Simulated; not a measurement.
## Angle-resolved view of the (001) face of TiSi2 (24-atom slab)

Aim: the bands that angle-resolved photoemission would see on the (001) face of TiSi2 (24-atom slab), and the vacuum level.

Main program and level: unnamed code; DFT, PBE, plane-wave PAW, scalar-relativistic; PAW set soft_1.

The database entry behind the starting cell is an old determination (1939), so it need not match the best structure at ambient conditions.

### 1. The structure

The structure is orthorhombic, space group Fddd (No. 70). Conventional cell: a = 4.773 Å, b = 8.236 Å, c = 8.523 Å, α = 90.00°, β = 90.00°, γ = 90.00°. Nearest to Ti lie 10 Si at 2.54 to 2.75 Å. Nearest to Si lie 5 Ti at 2.54 to 2.75 Å and 5 Si at 2.54 to 2.75 Å. Farther neighbours are not listed.

### 2. The crystal that the slab is cut from

The crystal itself, as given and without relaxation, is the reference for what the surface changes.

input.yaml reads:

```yaml
crystal:
  lattice:
    - [0.0, 4.118, 4.2615]
    - [2.3865, 0.0, 4.2615]
    - [2.3865, 4.118, 0.0]
  atoms:
    - { symbol: Ti, position: [0.5, 0.5, 0.5] }
    - { symbol: Ti, position: [0.75, 0.75, 0.75] }
    - { symbol: Si, position: [0.833, 0.167, 0.833] }
    - { symbol: Si, position: [0.167, 0.833, 0.167] }
    - { symbol: Si, position: [0.417, 0.083, 0.417] }
    - { symbol: Si, position: [0.083, 0.417, 0.083] }
kpoints:
  mp_grid: { grid: [10, 10, 10] }
scf:
  occupations: { method: fermi_dirac, width: 0.05 }
  n_extra_bands: 12
hamiltonian:
  xc: pbe
  pseudopotentials: { kind: paw, paw: { folder: soft_1 } }
output:
  forces: true
  stress: true
  dos:
    projected: true
    de: 0.05
    e_range: [-30, 12]
    nscf_kmesh: { grid: [16, 16, 16] }
```

Command:

```sh
> dft run input.yaml --threads 4 --pin off --max-ram 14336MiB --backend cpu --events-out ev --progress --plain --runs-dir out
```

Numbers of over 12 decimals in the logs are rounded to 6 here.

What it wrote:

```text
scf.n_extra_bands = 12 over 20 filled bands (N_el = 40.0): the run solves 32 bands
Engine: dft, x86_64-unknown-linux-gnu
Pseudopotentials: kind: paw
Pseudopotential: Ti, paw, valence charge 12, recommended cutoff 420 eV (normal), soft_1/Ti.paw
Pseudopotential: Si, paw, valence charge 4, recommended cutoff 420 eV (normal), soft_1/Si.paw
Functional definition: PBE
  parameter kappa = 0.804
  parameter beta = 0.066725
  exchange = pbe_x(kappa = kappa, mu = beta*pi^2/3)
  correlation = pbe_c(beta = beta)
Crystal: 6 atoms, lattice volume = 83.761 Å³
Basis set: ecut = 420 eV, 1617 PW (Γ), exchange–correlation on 80×72×64 points (8 copies of the dense FFT grid, shifted against one another)
Bands: 32, of which v1, the nominal top of the filled ones, is band 20 counted from 1 (19 counted from 0)
Symmetry: 8 space group operations
Space group: Fddd (ITA 70), of the structure as read, at distance tolerance 4.4e-5 Å
k-points: 171 of 1000
Non-local potential: Ti, projectors of the file, l = 0: 3, l = 1: 2, l = 2: 3, l = 3: 1
Non-local potential: Si, projectors of the file, l = 0: 2, l = 1: 2, l = 2: 1
PAW form: soft (Blöchl's): semilocal exchange-correlation on the pseudo side does not see the compensation charge
PAW one-centre angular grid: Ti, 590 points (default); XC on 64 Gauss nodes
PAW one-centre angular grid: Si, 110 points (default); XC on 64 Gauss nodes
Initial density: superposition of atomic densities (chi_scale 0.1, normalization cell, long waves kept (reshape's long-wave potential 0.00 eV rms))
Initial wavefunctions: pseudopotential atomic-orbital guess
Functional: x = pbe(κ = 0.804, μ = 0.219515), c = pbe(β = 0.066725)
SCF iter   1: F=—  HF=-7546.576375 eV  |F-HF|=—  |Δ(HF+E_count)|=         —  Δρ=3.77e-2  dr2=2.15e0  ethr=3.10e-3  ⟨swp⟩=6.0  Hψ=25481  notcnv=0  defer=51
preconditioner: auto → Kerker (q_TF=auto, 2.412 Å⁻¹)  [metal: Δε(μ)=0.026 eV  Ē_g=7.649 eV  σ=0.050 eV  W_gap=0.13  n_scr=16 (ndim 8)  ℏωp=19.9 eV  f_vac=0.000  D(μ)=1.98/eV (n_scr^D=12)]
SCF iter   2: F=—  HF=-7546.176495 eV  |F-HF|=—  |Δ(HF+E_count)|=   4.00e-1  Δρ=2.36e-2  dr2=8.43e-1  ethr=3.10e-3  ⟨swp⟩=1.9  Hψ=7417  notcnv=0  defer=229
SCF iter   3: F=—  HF=-7545.916870 eV  |F-HF|=—  |Δ(HF+E_count)|=   2.60e-1  Δρ=1.55e-3  dr2=1.40e-3  ethr=2.11e-3  ⟨swp⟩=2.1  Hψ=8151  notcnv=0  defer=511
SCF iter   4: F=—  HF=-7545.916638 eV  |F-HF|=—  |Δ(HF+E_count)|=   2.32e-4  Δρ=3.97e-4  dr2=1.14e-4  ethr=3.51e-6  ⟨swp⟩=3.0  Hψ=9978  notcnv=0  defer=551
SCF iter   5: F=—  HF=-7545.916635 eV  |F-HF|=—  |Δ(HF+E_count)|=   2.21e-6  Δρ=6.66e-5  dr2=3.23e-6  ethr=2.85e-7  ⟨swp⟩=2.6  Hψ=6630  notcnv=0  defer=551
SCF iter   6: F=—  HF=-7545.916632 eV  |F-HF|=—  |Δ(HF+E_count)|=   3.73e-6  Δρ=1.16e-5  dr2=9.52e-8  ethr=2.50e-10  ⟨swp⟩=8.8  Hψ=26849  notcnv=0
SCF iter   7: F=-7545.916632 eV  HF=-7545.916632 eV  |F-HF|=4.99e-9  |Δ(HF+E_count)|=   1.87e-8  Δρ=2.79e-6  dr2=7.37e-9  ethr=2.38e-10  ⟨swp⟩=2.0  Hψ=16192  notcnv=0
SCF 1 converged in 7 iterations: F = -7545.916632 eV  dr2 = 7.37e-9
  greatest PAW one-centre occupation: 0.999 electrons in one spin orbital (limit 2), on the Ti atom at site 1 (counted from 0), in its partial waves of l = 0
NSCF: frozen V_eff on 621 k-points
SCF converged after 7 iterations
Free energy (F): -7545.916632 eV
Harris-Foulkes:  -7545.916632 eV  (|F-HF|=4.99e-9)
Internal energy: -7545.899657 eV  (E = F + TS)
E sigma→0 (E₀):  -7545.908144 eV
Entropy (-TS):   -0.016974 eV (-2.829 meV/atom)
Fermi energy:    12.627549 eV
--- Per-component energies (eV) ---
  E_band       = -214.090084
  E_kinetic    = 735.881279
  E_local      = -2136.104048  (includes V_loc(G=0)·N_el)
  E_nonlocal   = 211.030260
  E_hartree    = 910.134537
  E_xc         = -465.339302
  E_vxc        = -491.811872  (∫ρ·V_xc dr)
  E_paw        = -4130.153079  (= ΣΔE_a)
  E_vpaw       = -353.351071  (= ΣTr[D̂ρ^β])
  E_aug_tail   = -0.000014  (compensation charges beyond the density's cutoff)
  E_ewald      = -2671.349290
  E_smearing   = -0.016974  (= −TS)
  E_closure    = 0.000000  (closes the sum)
  Σ components = -7545.916632   (vs F -7545.916632, Δ=0.00e0)
--- Forces (eV/Å), atoms counted from 1 ---
  atom   1  Ti    -0.00000000     0.00000000     0.00000000
  atom   2  Ti     0.00000000     0.00000000     0.00000000
  atom   3  Si     0.00000000     0.20258230     0.00000000
  atom   4  Si     0.00000000    -0.20258230     0.00000000
  atom   5  Si     0.00000000    -0.20258230     0.00000000
  atom   6  Si     0.00000000     0.20258230     0.00000000
  max |Σ_I F_I| component: 0.00e0 eV/Å
--- Stress (GPa, compression-positive) ---
        3.001737       0.000000       0.000000
        0.000000       1.736950       0.000000
        0.000000       0.000000       2.110319
  P = ⅓ Tr σ = 2.2830 GPa (22.830 kbar)
--- Band table (eV; the first three rows and the last of 171) ---
  k-point 0: bands = [... 16 lower, 10.3798, 10.6782, 10.9073, 11.1210, 11.6928, 14.6505, 15.8366, 15.9354, ... 8 higher]
  k-point 1: bands = [... 16 lower, 10.2091, 10.6277, 11.1610, 11.2954, 11.6706, 14.5430, 15.7030, 15.7822, ... 8 higher]
  k-point 2: bands = [... 16 lower, 10.6618, 10.8853, 11.3698, 11.4816, 11.9575, 14.2350, 15.3918, 15.5301, ... 8 higher]
  k-point 170: bands = [... 16 lower, 11.0201, 11.0201, 11.5940, 11.5940, 13.4353, 13.4353, 15.8584, 15.8584, ... 8 higher]
```

The job ended after 46 s (4 threads of Intel Xeon at 2.50GHz (Skylake/Cascade Lake), shared host; peak memory 0.98 GiB; 2.9 min of CPU time).

The column dr2 measures how far the density is from self-consistency, as an energy; F and HF (Harris–Foulkes) agree once it is small.

This step gave:

```yaml
free_energy: -7545.9166 eV
energy_at_zero_smearing: -7545.9081 eV
smearing_term_ts: 0.01697 eV
fermi_energy: 12.63 eV
symmetry_operations: 8
pressure: 2.283 GPa
zero_of_energy: Fermi level
share_of_occupied_states_in_no_projected_shell: 0.0183 of the occupied states in the window
dos_at_the_fermi_level: 2.179 states/eV/cell
```

Recipe: projected DOS times atomic cross section and asymmetry factor (unpolarised light, 60° from the beam), occupied states only, Fermi edge at 20 K, a Lorentzian width of 0.05 eV growing by 0.03 eV per eV of binding energy, and a resolution of 0.1 eV. Curves are cut 10 eV under the photon energy, above any shell that the free atom's threshold puts out of reach, or at the lower edge of the window: 11.2 eV at 21.2 eV, 14.1 eV at 40.8 eV, 14.1 eV at 100 eV, 14.1 eV at 1486.7 eV and 14.1 eV at 5414.7 eV. Matrix elements of the solid and inelastic losses aren't modelled, nor non-dipole terms, which matter above 3 keV.

How the area divides among the shells (%):

```csv
shell,21.2 eV,40.8 eV,100 eV,1486.7 eV,5414.7 eV
Ti 4s,0.4,0.4,0.5,4.6,8.6
Ti 3d,87.1,82.1,69.8,12.3,1.9
Si 3s,3.7,7.2,10.2,62.2,81.3
Si 3p,8.7,10.2,19.3,20.2,7.7
```

Cross sections used, in Mb an electron:

```csv
shell,21.2 eV,40.8 eV,100 eV,1486.7 eV,5414.7 eV
Ti 4s,0.081,0.061,0.022,2.3e-4,1.3e-5
Ti 3d,2.5,2.0,0.44,9.2e-5,4.4e-7
Si 3s,0.13,0.19,0.076,5.3e-4,2.1e-5
Si 3p,0.15,0.14,0.070,8.8e-5,1.1e-6
```

At the Fermi level the DOS is 2.18 states/eV a cell, and on the broadened curves Ti 3d holds 70 % of the total there.

### 3. Relaxing the atoms

System of this step: TiSi2. The cell holds 24 atoms: 16 Si and 8 Ti. Its edges and angles: a = 4.760 Å, b = 8.236 Å, c = 28.915 Å, α = 90.0°, β = 90.0°, γ = 149.9°. It derives from TiSi2. How the cell was made: stoichiometric; both faces alike. Regions: L1, 3 atoms (2 Si and 1 Ti); L2, 3 atoms (2 Si and 1 Ti); L3, 3 atoms (2 Si and 1 Ti); mid, 6 atoms (4 Si and 2 Ti); rest, 9 atoms (6 Si and 3 Ti). Vacuum lies along c.

Levels and vacuum steps follow bond lengths, so the atoms are relaxed first. 6 atoms are held to stand for the bulk.

input.yaml reads:

```yaml
crystal:
  lattice:
    - [4.7595489545, 0.0, 0.0]
    - [-7.1258533791, 4.1296379527, 0.0]
    - [0.0, 0.0, 28.91525]
  atoms:
    - { symbol: Si, position: [1.0, 0.167, 0.757913212] }
    - { symbol: Si, position: [1.0, 0.833, 0.757913212] }
    - { symbol: Ti, position: [1.0, 0.5, 0.757913212] }
    - { symbol: Si, position: [0.5, 0.167, 0.684223723] }
    - { symbol: Si, position: [0.5, 0.833, 0.684223723] }
    - { symbol: Ti, position: [0.5, 0.5, 0.684223723] }
    - { symbol: Si, position: [1.0, 0.667, 0.610534234] }
    - { symbol: Si, position: [1.0, 0.333, 0.610534234] }
    - { symbol: Ti, position: [1.0, 1.0, 0.610534234] }
    - { symbol: Si, position: [0.5, 0.333, 0.536844745] }
    - { symbol: Si, position: [0.5, 0.667, 0.536844745] }
    - { symbol: Ti, position: [0.5, 1.0, 0.536844745] }
    - { symbol: Si, position: [1.0, 0.167, 0.463155255] }
    - { symbol: Si, position: [1.0, 0.833, 0.463155255] }
    - { symbol: Ti, position: [1.0, 0.5, 0.463155255] }
    - { symbol: Si, position: [0.5, 0.833, 0.389465766] }
    - { symbol: Si, position: [0.5, 0.167, 0.389465766] }
    - { symbol: Ti, position: [0.5, 0.5, 0.389465766] }
    - { symbol: Si, position: [1.0, 0.333, 0.315776277] }
    - { symbol: Ti, position: [1.0, 1.0, 0.315776277] }
    - { symbol: Si, position: [1.0, 0.667, 0.315776277] }
    - { symbol: Si, position: [0.5, 0.333, 0.242086788] }
    - { symbol: Si, position: [0.5, 0.667, 0.242086788] }
    - { symbol: Ti, position: [0.5, 1.0, 0.242086788] }
kpoints:
  mp_grid: { grid: [12, 8, 1] }
scf:
  occupations: { method: fermi_dirac, width: 0.05 }
  n_extra_bands: 18
hamiltonian:
  xc: pbe
  pseudopotentials: { kind: paw, paw: { folder: soft_1 } }
output:
  forces: true
  write_potential: true
  volumetric_format: []
relax:
  f_tol: 0.03
  max_steps: 45
  constraints: [{ sites: [9, 10, 11, 12, 13, 14] }]
```

What it wrote:

```text
[...]
Crystal: 24 atoms, lattice volume = 568.335 Å³
Basis set: ecut = 420 eV, 10991 PW (Γ), exchange–correlation on 64×120×400 points (8 copies of the dense FFT grid, shifted against one another)
Bands: 98, of which v1, the nominal top of the filled ones, is band 80 counted from 1 (79 counted from 0)
Symmetry: 4 space group operations
[...]
k-points: 50 of 96
[...]
SCF iter   1: F=—  HF=-30185.791512 eV  |F-HF|=—  |Δ(HF+E_count)|=         —  Δρ=3.91e-2  dr2=1.10e2  ethr=3.10e-3  ⟨swp⟩=10.5  Hψ=28854  notcnv=0  defer=29
[...]
SCF iter  10: F=-30178.999878 eV  HF=-30178.999889 eV  |F-HF|=1.16e-5  |Δ(HF+E_count)|=   1.07e-5  Δρ=1.80e-5  dr2=1.22e-5  ethr=1.41e-8  ⟨swp⟩=15.4  Hψ=52496  notcnv=0
SCF 1 converged in 10 iterations: F = -30178.999878 eV  dr2 = 1.22e-5
[...]
relax step   1: F+E_penalty+E_count = -30178.99987772 eV  Δ(F+E_penalty+E_count) = +0.000e0 eV  max|allowed force component| = 3.103e-1 eV/Å  Δτ_max = 0.0000 Å  (10 SCF iters, dr2 threshold 2.25e-5 eV, accepted)
[...]
iter 1 solved again at ethr=2.47e-4 eV; its pass at ethr=3.10e-3 eV (dr2=3.95e-1 eV) is discarded
[...]
SCF iter   6: F=-30179.074449 eV  HF=-30179.074450 eV  |F-HF|=1.00e-6  |Δ(HF+E_count)|=   7.32e-6  Δρ=1.46e-5  dr2=3.77e-6  ethr=3.76e-9  ⟨swp⟩=14.6  Hψ=51247  notcnv=0
SCF 2 converged in 6 iterations: F = -30179.074449 eV  dr2 = 3.77e-6
relax step   2: F+E_penalty+E_count = -30179.07444871 eV  Δ(F+E_penalty+E_count) = -7.457e-2 eV  max|allowed force component| = 1.227e-1 eV/Å  Δτ_max = 0.0682 Å  (6 SCF iters, dr2 threshold 6.02e-6 eV, accepted)
SCF iter   1: F=—  HF=-30179.105039 eV  |F-HF|=—  |Δ(HF+E_count)|=         —  Δρ=1.64e-3  dr2=3.18e-2  ethr=7.27e-4  ⟨swp⟩=3.2  Hψ=8579  notcnv=0  defer=113
[...]
SCF iter   6: F=-30179.097679 eV  HF=-30179.097679 eV  |F-HF|=1.76e-7  |Δ(HF+E_count)|=   1.42e-6  Δρ=6.76e-6  dr2=7.69e-7  ethr=5.88e-10  ⟨swp⟩=13.7  Hψ=43440  notcnv=0
SCF 3 converged in 6 iterations: F = -30179.097679 eV  dr2 = 7.69e-7
  Residual-converged pass: ⟨swp⟩=1.0  Hψ=5100  notcnv=0  max |occ|·‖R‖ = 7.1e-9 eV (tolerance 1.0e-8 eV)  dr2=7.69e-7  dr2_onsite=6.16e-9  max |Δocc| = 1.2e-10
relax step   3: F+E_penalty+E_count = -30179.09767907 eV  Δ(F+E_penalty+E_count) = -2.323e-2 eV  max|allowed force component| = 1.011e-1 eV/Å  Δτ_max = 0.0275 Å  (6 SCF iters, dr2 threshold 9.41e-7 eV, accepted)
[...]
relax step   4: F+E_penalty+E_count = -30179.10127305 eV  Δ(F+E_penalty+E_count) = -3.594e-3 eV  max|allowed force component| = 3.124e-2 eV/Å  Δτ_max = 0.0167 Å  (6 SCF iters, dr2 threshold 1.60e-6 eV, accepted)
SCF iter   1: F=—  HF=-30179.104708 eV  |F-HF|=—  |Δ(HF+E_count)|=         —  Δρ=7.62e-4  dr2=1.85e-2  ethr=7.32e-5  ⟨swp⟩=3.2  Hψ=9166  notcnv=0  defer=116
[...]
SCF iter   7: F=-30179.102430 eV  HF=-30179.102430 eV  |F-HF|=2.14e-9  |Δ(HF+E_count)|=   3.37e-8  Δρ=1.93e-6  dr2=3.64e-8  ethr=6.25e-11  ⟨swp⟩=12.4  Hψ=39944  notcnv=0
SCF 5 converged in 7 iterations: F = -30179.102430 eV  dr2 = 3.64e-8
relax step   5: F+E_penalty+E_count = -30179.10243046 eV  Δ(F+E_penalty+E_count) = -1.157e-3 eV  max|allowed force component| = 1.342e-2 eV/Å  Δτ_max = 0.0172 Å  (7 SCF iters, accepted)
NSCF: frozen V_eff on 50 k-points
the search or the solves at the SCF's close seem to have found levels that the self-consistency loop had missed (the run counts 1). By its estimate they hold under 1e-12 electrons; where the run keeps them, the occupations were computed again with them
WARN: The output density's exchange-correlation potential varies sharply where the density is thin. Do not read a vacuum level from v_tot or v_xc, or from such a field of the output density. On a cell that repeats whose density bears no net charge and no dipole along the vacuum's axis use v_es (v_loc + v_h of the components); under efield.dipole_correction with no amplitude use v_es + v_field, which holds any externa [...]
SCF converged after 7 iterations
Free energy (F): -30179.102430 eV
[...]
Internal energy: -30179.008473 eV  (E = F + TS)
E sigma→0 (E₀):  -30179.055452 eV
Entropy (-TS):   -0.093957 eV (-3.915 meV/atom)
Fermi energy:    6.105526 eV
[...]
--- Forces (eV/Å), atoms counted from 1 ---
  atom   1  Si     0.00618094     0.00879958     0.00364703
  atom   2  Si    -0.00618094    -0.00879958     0.00364703
  atom   3  Ti     0.00000000     0.00000000    -0.01341742
  atom   4  Si    -0.01182576     0.00445171     0.00025068
  atom   5  Si     0.01182576    -0.00445171     0.00025068
  atom   6  Ti     0.00000000     0.00000000     0.00973137
  atom   7  Si    -0.00164505    -0.00316306    -0.01006868
  atom   8  Si     0.00164505     0.00316306    -0.01006868
  atom   9  Ti     0.00000000     0.00000000     0.00991054
  atom  10  Si    -0.20151791     0.06812612     0.03477881
  atom  11  Si     0.20151791    -0.06812612     0.03477881
  atom  12  Ti     0.00000000     0.00000000     0.08368587
  atom  13  Si     0.20151791    -0.06812612    -0.03477881
  atom  14  Si    -0.20151791     0.06812612    -0.03477881
  atom  15  Ti     0.00000000     0.00000000    -0.08368587
  atom  16  Si     0.00164505     0.00316306     0.01006868
  atom  17  Si    -0.00164505    -0.00316306     0.01006868
  atom  18  Ti    -0.00000000     0.00000000    -0.00991054
  atom  19  Si     0.01182576    -0.00445171    -0.00025068
  atom  20  Ti     0.00000000     0.00000000    -0.00973137
  atom  21  Si    -0.01182576     0.00445171    -0.00025068
  atom  22  Si    -0.00618094    -0.00879958    -0.00364703
  atom  23  Si     0.00618094     0.00879958    -0.00364703
  atom  24  Ti     0.00000000     0.00000000     0.01341742
  max |Σ_I F_I| component: 8.67e-18 eV/Å
--- Band table (eV; the first three rows and the last of 50) ---
  k-point 0: bands = [... 76 lower, 4.9009, 4.9600, 4.9862, 5.0370, 5.2295, 6.2609, 6.3279, 6.3282, ... 14 higher]
  k-point 1: bands = [... 76 lower, 4.8804, 4.9775, 5.0285, 5.0572, 5.5612, 6.1512, 6.2489, 6.2685, ... 14 higher]
  k-point 2: bands = [... 76 lower, 5.1684, 5.1955, 5.3183, 5.6420, 5.8555, 5.9832, 6.0862, 6.3020, ... 14 higher]
  k-point 49: bands = [... 76 lower, 5.8875, 6.0547, 6.1082, 6.1560, 6.3145, 6.3489, 6.7941, 6.9210, ... 14 higher]
--- Relaxed structure (5 steps of the walk, 5 accepted, 0 SCFs on fresh bases) ---
  F+E_penalty+E_count = -30179.10243046 eV   max|allowed force component| = 1.342e-2 eV/Å
  atoms:
    - { symbol: Si, position: [0.978288, 0.149017, 0.759218] }
    - { symbol: Si, position: [1.021712, 0.850983, 0.759218] }
    - { symbol: Ti, position: [1.000000, 0.5, 0.759821] }
    - { symbol: Si, position: [0.501873, 0.163280, 0.685047] }
    - { symbol: Si, position: [0.498127, 0.836720, 0.685047] }
    - { symbol: Ti, position: [0.500000, 0.5, 0.685700] }
    - { symbol: Si, position: [0.994203, 0.660012, 0.610576] }
    - { symbol: Si, position: [1.005797, 0.339988, 0.610576] }
    - { symbol: Ti, position: [1.000000, 1.0, 0.610900] }
    - { symbol: Si, position: [0.5, 0.333, 0.536844745] }
    - { symbol: Si, position: [0.500000, 0.667, 0.536844745] }
    - { symbol: Ti, position: [0.500000, 1.0, 0.536844745] }
    - { symbol: Si, position: [1.0, 0.167000, 0.463155255] }
    - { symbol: Si, position: [1.000000, 0.833, 0.463155255] }
    - { symbol: Ti, position: [1.000000, 0.5, 0.463155255] }
    - { symbol: Si, position: [0.505797, 0.839988, 0.389424] }
    - { symbol: Si, position: [0.494203, 0.160012, 0.389424] }
    - { symbol: Ti, position: [0.500000, 0.5, 0.389100] }
    - { symbol: Si, position: [0.998127, 0.336720, 0.314953] }
    - { symbol: Ti, position: [1.000000, 1.0, 0.314300] }
    - { symbol: Si, position: [1.001873, 0.663280, 0.314953] }
    - { symbol: Si, position: [0.521712, 0.350983, 0.240782] }
    - { symbol: Si, position: [0.478288, 0.649017, 0.240782] }
    - { symbol: Ti, position: [0.500000, 1.0, 0.240179] }
```

The job ended after 7.1 min (4 threads; peak memory 3.1 GiB; 27 min of CPU time).

Relaxation path:

| step | energy less that of the first step (eV) | largest force component (eV/Å) |
| --- | --- | --- |
| 1 | 0.0000 | 0.3103 |
| 2 | -0.0746 | 0.1227 |
| 3 | -0.0978 | 0.1011 |
| 4 | -0.1014 | 0.0312 |
| 5 | -0.1026 | 0.0134 |

The run keeps the 4 symmetry operations that it works with, so distortions that break them were not tested.

The atoms that moved most (Å):

```
atom      dx      dy      dz  length
 Si2  -0.025   0.074   0.038   0.087
 Si1   0.025  -0.074   0.038   0.087
Si23   0.025  -0.074  -0.038   0.087
Si22  -0.025   0.074  -0.038   0.087
 Ti3   0.000   0.000   0.055   0.055
Ti24   0.000   0.000  -0.055   0.055
Si19  -0.035   0.015  -0.024   0.045
Si21   0.035  -0.015  -0.024   0.045
```

Numbers from this step:

```yaml
free_energy: -30179.1024 eV
energy_at_zero_smearing: -30179.0555 eV
smearing_term_ts: 0.09396 eV
fermi_energy: 6.106 eV
symmetry_operations: 4
work_function_upper_face: 3.668 eV
work_function_lower_face: 3.668 eV
```

The relaxation ends 4.3 meV an atom lower, with a largest force component of 0.013 eV/Å on the free atoms.

(Continued in part 2 of 4.)

[Logs are printed without paths, hosts, clocks, repeated set-up lines and the standing remarks that a program may print on its own settings, such as how far it seeks lower states.]

[Hosts, paths, dates, database ids (printed as entryN), source tags and the programs' standing remarks are cut or masked in the printed files.]

[Maps of the electrostatic potential energy from the program leave out the sawtooth potential of an applied field or a dipole correction, so their vacuum need not be flat; work functions include it.]
